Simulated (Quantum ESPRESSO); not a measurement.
# BeSe: optical spectrum from first principles

Aim: the dielectric function of BeSe, and the optical constants that follow from it. The cell comes from an older database entry, whose edges can differ from later determinations, mostly by under a per cent.

Main program and level: Quantum ESPRESSO 7.5; DFT, PBE, plane waves with norm-conserving potentials (PseudoDojo), scalar-relativistic, independent-particle optical response without local fields and without the non-local commutator.

The database entry behind the starting cell differs from later determinations by our own check (about 1.3 % short), so it need not match the best structure at ambient conditions.

### Step 1. Starting point

The structure is cubic, space group F-43m (No. 216). The conventional cell has a = 5.070 Å, b = 5.070 Å, c = 5.070 Å, α = 90.00°, β = 90.00°, γ = 90.00°. Nearest to Se lie 4 Be at 2.20 Å. Be has 4 Se at 2.20 Å nearest. Farther neighbours and most contacts between anions are not listed.

### Step 2. Ground state

The self-consistent density comes first; it also tells whether there is a gap, which decides the occupations and the need for a Drude term.

This step: DFT, PBE, plane waves with norm-conserving potentials (PseudoDojo), scalar-relativistic, ground state (Quantum ESPRESSO 7.5).

Input file scf.in:

```
&control
  calculation = 'scf'
  prefix = 'x'
  outdir = './tmp'
  pseudo_dir = './'
  verbosity = 'high'
/
&system
  ibrav = 0
  nat = 2
  ntyp = 2
  ecutwfc = 90
  occupations = 'smearing'
  smearing = 'fd'
  degauss = 0.003675
  nbnd = 14
/
&electrons
  conv_thr = 1e-09
  electron_maxstep = 100
/
ATOMIC_SPECIES
  Se 1.0 Se.upf
  Be 1.0 Be.upf
CELL_PARAMETERS angstrom
  0.000000000000 2.535000000000 2.535000000000
  2.535000000000 0.000000000000 2.535000000000
  2.535000000000 2.535000000000 0.000000000000
ATOMIC_POSITIONS crystal
  Se 0.750000000000 0.750000000000 0.750000000000
  Be 0.000000000000 0.000000000000 0.000000000000
K_POINTS automatic
  8 8 8 0 0 0
```

Run with:

```
$ mpirun -n 4 pw.x -nk 4 -in scf.in
```

The log of the run:

```text
for quantum simulation of materials; please cite

     using ibrav=0 with symmetry is DISCOURAGED, use correct ibrav instead

     G-vector sticks info
     --------------------
     sticks:   dense  smooth     PW     G-vecs:    dense   smooth      PW
     Sum        1147    1147    337                25509    25509    4015

     Using Slab Decomposition

     bravais-lattice index     =            0
     lattice parameter (alat)  =       6.7747  a.u.
     unit-cell volume          =     219.8672 (a.u.)^3
     number of atoms/cell      =            2
     number of atomic types    =            2
     number of electrons       =        20.00
     number of Kohn-Sham states=           14
     kinetic-energy cutoff     =      90.0000  Ry
     charge density cutoff     =     360.0000  Ry
     scf convergence threshold =      1.0E-09
     mixing beta               =       0.7000
     number of iterations used =            8  plain     mixing
     Exchange-correlation= PBE
                           (   1   4   3   4   0   0   0)

     celldm(1)=   6.774727  celldm(2)=   0.000000  celldm(3)=   0.000000
     celldm(4)=   0.000000  celldm(5)=   0.000000  celldm(6)=   0.000000

     crystal axes: (cart. coord. in units of alat)
               a(1) = (   0.000000   0.707107   0.707107 )
               a(2) = (   0.707107   0.000000   0.707107 )
               a(3) = (   0.707107   0.707107   0.000000 )

     reciprocal axes: (cart. coord. in units 2 pi/alat)
               b(1) = ( -0.707107  0.707107  0.707107 )
               b(2) = (  0.707107 -0.707107  0.707107 )
               b(3) = (  0.707107  0.707107 -0.707107 )

     ./Se.upf
     Pseudo is Norm-conserving + core correction, Zval = 16.0
     Generated using ONCVPSP code by D. R. Hamann
     Using radial grid of 1214 points,  6 beta functions with:
                l(1) =   0
                l(2) =   0
                l(3) =   1
                l(4) =   1
                l(5) =   2
                l(6) =   2

     ./Be.upf
     Pseudo is Norm-conserving, Zval =  4.0
     Generated using ONCVPSP code by D. R. Hamann
     Using radial grid of 1358 points,  4 beta functions with:
                l(1) =   0
                l(2) =   0
                l(3) =   1
                l(4) =   1

     atomic species   valence    mass     pseudopotential
     Se               16.00     1.00000     Se( 1.00)
     Be                4.00     1.00000     Be( 1.00)

     24 Sym. Ops. (no inversion) found

                                    s                        frac. trans.

     [... symmetry matrices left out ...]
   Cartesian axes

     site n.     atom                  positions (alat units)
         1        Se     tau(   1) = (   1.0606602   1.0606602   1.0606602  )
         2        Be     tau(   2) = (   0.0000000   0.0000000   0.0000000  )

   Crystallographic axes

     site n.     atom                  positions (cryst. coord.)
         1        Se     tau(   1) = (  0.7500000  0.7500000  0.7500000  )
         2        Be     tau(   2) = (  0.0000000  0.0000000  0.0000000  )

     number of k points=    29  Fermi-Dirac smearing, width (Ry)=  0.0037
                       cart. coord. in units 2pi/alat
        k(    1) = (   0.0000000   0.0000000   0.0000000), wk =   0.0039062
        k(    2) = (   0.0883883   0.0883883  -0.0883883), wk =   0.0312500
        k(    3) = (   0.1767767   0.1767767  -0.1767767), wk =   0.0312500
        k(    4) = (   0.2651650   0.2651650  -0.2651650), wk =   0.0312500
        k(    5) = (  -0.3535534  -0.3535534   0.3535534), wk =   0.0156250
        k(    6) = (   0.1767767   0.0000000   0.0000000), wk =   0.0234375
        k(    7) = (   0.2651650   0.0883883  -0.0883883), wk =   0.0937500
        k(    8) = (   0.3535534   0.1767767  -0.1767767), wk =   0.0937500
        k(    9) = (  -0.2651650  -0.4419417   0.4419417), wk =   0.0937500
        k(   10) = (  -0.1767767  -0.3535534   0.3535534), wk =   0.0937500
        k(   11) = (  -0.0883883  -0.2651650   0.2651650), wk =   0.0937500
        k(   12) = (   0.0000000  -0.1767767   0.1767767), wk =   0.0468750
        k(   13) = (   0.3535534   0.0000000   0.0000000), wk =   0.0234375
        k(   14) = (   0.4419417   0.0883883  -0.0883883), wk =   0.0937500
        k(   15) = (  -0.1767767  -0.5303301   0.5303301), wk =   0.0937500
        k(   16) = (  -0.0883883  -0.4419417   0.4419417), wk =   0.0937500
[...]
cryst. coord.
[...]
k(   22) = (   0.1250000   0.2500000   0.3750000), wk =   0.0937500
        k(   23) = (   0.1250000   0.2500000  -0.5000000), wk =   0.1875000
        k(   24) = (   0.1250000   0.2500000  -0.3750000), wk =   0.0937500
        k(   25) = (   0.1250000   0.3750000  -0.5000000), wk =   0.0937500
        k(   26) = (   0.1250000   0.3750000  -0.3750000), wk =   0.1875000
        k(   27) = (   0.1250000   0.3750000  -0.2500000), wk =   0.0937500
        k(   28) = (   0.1250000  -0.5000000  -0.3750000), wk =   0.0468750
        k(   29) = (   0.2500000  -0.5000000  -0.2500000), wk =   0.0234375

     Dense  grid:    25509 G-vectors     FFT dimensions: (  45,  45,  45)

     Initial potential from superposition of free atoms

     starting charge      19.9998, renormalised to      20.0000
     Starting wfcs are   11 randomized atomic wfcs +    3 random wfcs

     Self-consistent Calculation

     iteration #  1     ecut=    90.00 Ry     beta= 0.70
     Davidson diagonalization with overlap

            54 MiB given to the printing process from OS
            25 MiB allocation reported by mallinfo(arena+hblkhd)
------------------
     ethr =  1.00E-02,  avg # of iterations =  4.3

     Threshold (ethr) on eigenvalues was too large:
     Diagonalizing with lowered threshold

     Davidson diagonalization with overlap

            58 MiB given to the printing process from OS
            28 MiB allocation reported by mallinfo(arena+hblkhd)
------------------
     ethr =  1.72E-04,  avg # of iterations =  2.9

     total energy              =    -270.49533992 Ry
     estimated scf accuracy    <       0.03541840 Ry

     iteration #  2     ecut=    90.00 Ry     beta= 0.70
     Davidson diagonalization with overlap

            67 MiB given to the printing process from OS
            32 MiB allocation reported by mallinfo(arena+hblkhd)
------------------
     ethr =  1.77E-04,  avg # of iterations =  1.3

     total energy              =    -270.49708418 Ry
     estimated scf accuracy    <       0.00124047 Ry

     iteration #  3     ecut=    90.00 Ry     beta= 0.70
     Davidson diagonalization with overlap

            68 MiB given to the printing process from OS
            33 MiB allocation reported by mallinfo(arena+hblkhd)
------------------
     ethr =  6.20E-06,  avg # of iterations =  4.3

     total energy              =    -270.49720168 Ry
     estimated scf accuracy    <       0.00003057 Ry

     iteration #  4     ecut=    90.00 Ry     beta= 0.70
     Davidson diagonalization with overlap

            69 MiB given to the printing process from OS
            34 MiB allocation reported by mallinfo(arena+hblkhd)
------------------
     ethr =  1.53E-07,  avg # of iterations =  2.0

     total energy              =    -270.49720694 Ry
     estimated scf accuracy    <       0.00000254 Ry

     iteration #  5     ecut=    90.00 Ry     beta= 0.70
     Davidson diagonalization with overlap

            70 MiB given to the printing process from OS
            34 MiB allocation reported by mallinfo(arena+hblkhd)
------------------
     ethr =  1.27E-08,  avg # of iterations =  2.0

     total energy              =    -270.49720755 Ry
     estimated scf accuracy    <       0.00000009 Ry

     iteration #  6     ecut=    90.00 Ry     beta= 0.70
     Davidson diagonalization with overlap

            71 MiB given to the printing process from OS
            35 MiB allocation reported by mallinfo(arena+hblkhd)
------------------
     ethr =  4.66E-10,  avg # of iterations =  2.2

     total energy              =    -270.49720757 Ry
     estimated scf accuracy    <          3.4E-09 Ry

     iteration #  7     ecut=    90.00 Ry     beta= 0.70
     Davidson diagonalization with overlap

            71 MiB given to the printing process from OS
            36 MiB allocation reported by mallinfo(arena+hblkhd)
------------------
     ethr =  1.72E-11,  avg # of iterations =  3.0

     End of self-consistent calculation

          k = 0.0000 0.0000 0.0000 (  3143 PWs)   bands (ev):

   -91.4328 -38.7120 -38.7120 -38.7120 -38.7043 -38.7043  -5.9558   8.1331
     8.1331   8.1331  12.8304  13.1574  13.1574  13.1575

     occupation numbers
     1.0000   1.0000   1.0000   1.0000   1.0000   1.0000   1.0000   1.0000
     1.0000   1.0000   0.0000   0.0000   0.0000   0.0000

          k = 0.0884 0.0884-0.0884 (  3170 PWs)   bands (ev):

   -91.4328 -38.7119 -38.7119 -38.7119 -38.7043 -38.7043  -5.7924   6.7689
     7.9070   7.9070  12.8658  13.5277  13.5277  14.5197

     occupation numbers
     1.0000   1.0000   1.0000   1.0000   1.0000   1.0000   1.0000   1.0000
     1.0000   1.0000   0.0000   0.0000   0.0000   0.0000

          k = 0.1768 0.1768-0.1768 (  3176 PWs)   bands (ev):

   -91.4328 -38.7117 -38.7115 -38.7115 -38.7043 -38.7043  -5.3456   4.5831
     7.4670   7.4670  12.7700  14.0943  14.0943  16.7822

     occupation numbers
     1.0000   1.0000   1.0000   1.0000   1.0000   1.0000   1.0000   1.0000
     1.0000   1.0000   0.0000   0.0000   0.0000   0.0000

          k = 0.2652 0.2652-0.2652 (  3163 PWs)   bands (ev):

   -91.4328 -38.7114 -38.7112 -38.7112 -38.7042 -38.7042  -4.7875   2.8419
     7.1192   7.1192  12.6760  14.1897  14.1897  18.1023

     occupation numbers
     1.0000   1.0000   1.0000   1.0000   1.0000   1.0000   1.0000   1.0000
     1.0000   1.0000   0.0000   0.0000   0.0000   0.0000

     [... further k points left out ...]

     the Fermi energy is     9.2910 ev

!    total energy              =    -270.49720757 Ry
     estimated scf accuracy    <          1.7E-10 Ry
     smearing contrib. (-TS)   =      -0.00000000 Ry
     internal energy E=F+TS    =    -270.49720757 Ry

     The total energy is F=E-TS. E is the sum of the following terms:
     one-electron contribution =    -152.58945592 Ry
     hartree contribution      =      76.34265394 Ry
     xc contribution           =     -53.37338203 Ry
     ewald contribution        =    -140.87702356 Ry

     convergence has been achieved in   7 iterations

     XML data file, charge density, pseudopotentials, collected wavefunctions

                                        0.00s GPU  (     242 calls)

=------------------------------------------------------------------------------=
   JOB DONE.
=------------------------------------------------------------------------------=
```

The job ended after 7.3 s (4 MPI ranks of Arm Neoverse V1, shared host; peak memory 0.07 GiB).

Read-outs, printed or worked out from the files:

| Property | Result |
| --- | --- |
| total energy | -270.5 Ry |
| gap on the k-mesh | 2.536 eV |
| direct gap on the mesh | 4.697 eV |

There is a gap, 2.54 eV on this mesh (points off the mesh can give less), so no carriers' term is needed.

(Continued in part 2 of 3.)

[Machine, clock, banner and «Message from routine» lines are left out of the logs.]

[Logs are printed without paths, hosts, clocks, repeated set-up lines and the standing remarks that a program may print on its own settings, such as how far it seeks lower states.]

[Hosts, paths, dates, database ids (printed as entryN), source tags and the programs' standing remarks are cut or masked in the printed files.]
